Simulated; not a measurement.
## Debugging a many-body input for WO3 (P4/ncc)

Aim: the G0W0 gap of WO3 (P4/ncc). The first input has a fault.

Main program and level: unnamed code; G0W0 on PBEsol, plane waves, PAW.

### Step 1. The structure

Symmetry: P4/ncc, No. 130, tetragonal system. Conventional cell: a = 5.288 Å, b = 5.288 Å, c = 7.863 Å, α = 90.00°, β = 90.00°, γ = 90.00°. Nearest to W lie 6 O at 1.76 to 2.18 Å. Nearest to O lie 2 W at 1.90 Å. Nearest to O lie 2 W at 1.76 to 2.18 Å. Farther neighbours and most contacts between anions are not listed.

Geometry: measured cell, ions relaxed with PBEsol. The runs that relaxed it are not among those shown. Spin-orbit coupling is left out unless a step names it. The default PAW set here is soft_2. Its files were made with PBE.

### Step 2. First try

File input.yaml:

```yaml
crystal:
  lattice:
    - [5.2885, 0.0, 0.0]
    - [0.0, 5.2885, 0.0]
    - [0.0, 0.0, 7.8626]
  atoms:
    - { symbol: W, position: [0.5, 0.0, 0.282010895] }
    - { symbol: W, position: [0.0, 0.5, 0.217989105] }
    - { symbol: W, position: [0.0, 0.5, 0.717989105] }
    - { symbol: W, position: [0.5, 0.0, 0.782010895] }
    - { symbol: O, position: [0.2211397811, 0.7788602189, 0.25] }
    - { symbol: O, position: [0.7211397811, 0.7211397811, 0.25] }
    - { symbol: O, position: [0.7788602189, 0.2211397811, 0.25] }
    - { symbol: O, position: [0.2788602189, 0.2788602189, 0.25] }
    - { symbol: O, position: [0.2788602189, 0.7211397811, 0.75] }
    - { symbol: O, position: [0.7788602189, 0.7788602189, 0.75] }
    - { symbol: O, position: [0.7211397811, 0.2788602189, 0.75] }
    - { symbol: O, position: [0.2211397811, 0.2211397811, 0.75] }
    - { symbol: O, position: [0.5, 0.0, 0.0052932372] }
    - { symbol: O, position: [0.0, 0.5, 0.4947067628] }
    - { symbol: O, position: [0.0, 0.5, 0.9947067628] }
    - { symbol: O, position: [0.5, 0.0, 0.5052932372] }
kpoints:
  mp_grid: { grid: [2, 2, 2] }
hamiltonian:
  xc: pbesol
scf:
  occupations: { method: fixed }
gw:
  n_empty_bands: 232
  ecut_chi: 3000
  qp_bands: [v4, c4]
  qp_kpoints: band_edges
  screening: { model: contour_deformation }
  ecutfock_ratio: 1
```

Launch:

```console
$ dft run input.yaml --threads 3 --pin off --max-ram 92160MiB --backend cuda --events-out ev --progress --plain --runs-dir out --devices 1 --max-vram 13GiB  # rebuilt from the run's record
```

Numbers of over 12 decimals in the logs are rounded to 6 here.

The program printed:

```text
Error: inconsistent input (gw.ecut_chi, gw.ecutfock_ratio, basis.ecutwfc): ecut_chi = 3000.000 eV exceeds the pair-density box cutoff, ecutfock_ratio times the 420.000 eV up to which the run holds plane waves, 420.000 eV; raise gw.ecutfock_ratio or lower gw.ecut_chi
```

Wall time 0.21 s (3 threads of AMD EPYC 7R13 (Zen 3), shared host); peak memory 0.096 GiB.

**Diagnosis.**

The program refused the input before any cycle.

The program's message: “Error: inconsistent input (gw.ecut_chi, gw.ecutfock_ratio, basis.ecutwfc): ecut_chi = 3000.000 eV exceeds the pair-density box cutoff, ecutfock_ratio times the 420.000 eV up to which the run holds pla …”

The fault: screening cutoff above the basis. The screening basis can't pass the cutoff that the input grants to pair densities.

### Step 3. A better input

G0W0 replaces the xc potential by the self-energy, built once from these orbitals. Only a window of levels is corrected, while the sums run over the empty bands that the input names.

Changes to input.yaml since step 2:

```diff
@@ -29,4 +29,4 @@
 gw:
-  n_empty_bands: 232
-  ecut_chi: 3000
+  n_empty_bands: 469
+  ecut_chi: 96
   qp_bands: [v4, c4]
@@ -34,2 +34 @@
   screening: { model: contour_deformation }
-  ecutfock_ratio: 1
```

The program printed:

```text
GPUs: using 1 of 1 available (devices: 1).
[...]
device memory: the entry about to start is reckoned to put 4.2 GiB on a device that reports 47.0 GiB free (of which the cap on the GPU budget leaves the run 13.0 GiB)
GPU FFT provider: cuFFT
GPU libraries: cuBLAS 13.8.2, cuFFT 12.4.0, cuSOLVER 12.3.4
Crystal: 16 atoms, lattice volume = 219.903 Å³
Basis set: ecut = 420 eV, 4291 PW (Γ)
Bands: 80, of which v1, the nominal top of the filled ones, is band 64 counted from 1 (63 counted from 0)
Symmetry: 16 space group operations
[...]
k-points: 6 of 8
[...]
GPU buffer pool allocated for 69984 grid points (all kernels)
GPU transforms: local potential and band sums: pruned to the plane-wave sphere, on 36×36×54
[...]
SCF iter   1: F=—  HF=-47760.374903 eV  |F-HF|=—  |Δ(HF+E_count)|=         —  Δρ=1.36e-2  dr2=3.06e-1  ethr=1.77e-3  ⟨swp⟩=4.7  Hψ=1651  notcnv=0  defer=76
[...]
0    61      5.8318   -26.0468     4.7958   -21.1915  0.6849     5.7721     5.7723  root
     0    62      5.8318   -26.0468     4.7958   -21.1915  0.6849     5.7721     5.7723  root
     0    63      6.0110   -26.3793     5.1313   -21.1720  0.6834     5.9349     5.9351  root
     0    64      6.0112   -26.4014     5.1420   -21.1834  0.6831     5.9350     5.9352  root
     0    65      6.7162   -15.0064    -4.6237   -20.3344  0.7450     7.4489     7.4205  root
     0    66      6.7244   -14.9638    -4.6411   -20.3080  0.7451     7.4562     7.4275  root
     0    67      7.6068   -15.7242    -3.9530   -20.4241  0.7392     8.3771     8.3537  root
     0    68      7.6068   -15.7242    -3.9530   -20.4241  0.7392     8.3771     8.3537  root
[...]
5    65      8.9012   -16.6358    -4.1783   -21.6465  0.7213     9.7668     9.7337  root
     5    66      8.9012   -16.6358    -4.1783   -21.6465  0.7213     9.7668     9.7337  root
     5    67      8.9012   -16.6358    -4.1783   -21.6465  0.7213     9.7668     9.7337  root
     5    68      8.9012   -16.6358    -4.1783   -21.6465  0.7213     9.7668     9.7337  root
[key lines of the parts left out:]
SCF converged after 8 iterations
Free energy (F): -47760.304792 eV
Fermi energy:    6.011952 eV
```

The job ended after 16 s (1 × NVIDIA H100 80GB HBM3 (shared by 6 runs) with 3 threads; peak memory 1.6 GiB).

This step gave:

| Item | Value |
| --- | --- |
| bands summed | 533 |
| RPA ε∞ on this mesh (eigenvalues) | 5.132, 19.33, 19.33 |
| plane waves in the screening matrix | 485 |
| q-points in the mesh | 8 |
| G0W0 gap on the mesh | 1.484 eV |
| k of the valence top | 0, 0, -0.5 |
| k of the conduction bottom | 0, 0, 0 |
| starting gap on the mesh | 0.7042 eV |
| Z at the valence top | 0.6832 |
| Z at the conduction bottom | 0.7450 |
| least direct G0W0 gap on the computed points | 1.485 eV |

The gap on the mesh goes from 0.70 eV to 1.48 eV, a correction of +0.78 eV. Between the two edge states, bare exchange in place of the xc potential would open the gap by 10.54 eV, and correlation takes back 9.76 eV.

### Step 4. Results

* first try: refused after 0.21 s
* better run: G0W0 gap on the mesh 1.48 eV (2×2×2 mesh, 469 empty bands, screening to 96 eV)

The second run differs in: empty bands, screening cutoff (eV) and ecutfock ratio. Bands and cutoff are finite, so the gap is not at the basis limit. The miss can reach some tenths of an eV and take either sign; the mesh is an error of its own. The 2×2×2 mesh is coarse for this cell (its supercell is 11 Å along the shortest edge). The RPA ε∞ on it, from the PBEsol start, is 5.13 and 19.33; such meshes misread the long-range screening, most where the gap is narrow. The many-body steps are scalar-relativistic: spin-orbit coupling is not in them.

[Paths, hosts, dates, memory and timing lines, banners, echoed tables and standing remarks are left out of the program output.]

[Logs are printed without paths, hosts, clocks, repeated set-up lines and the standing remarks that a program may print on its own settings, such as how far it seeks lower states.]

[Runs of the session that timed out or met a known fault of the program may be left out.]

[Cells called generated may have been cut or substituted from an entry of the Crystallography Open Database or the Materials Project.]

[Hosts, paths, dates, database ids (printed as entryN), source tags and the programs' standing remarks are cut or masked in the printed files.]
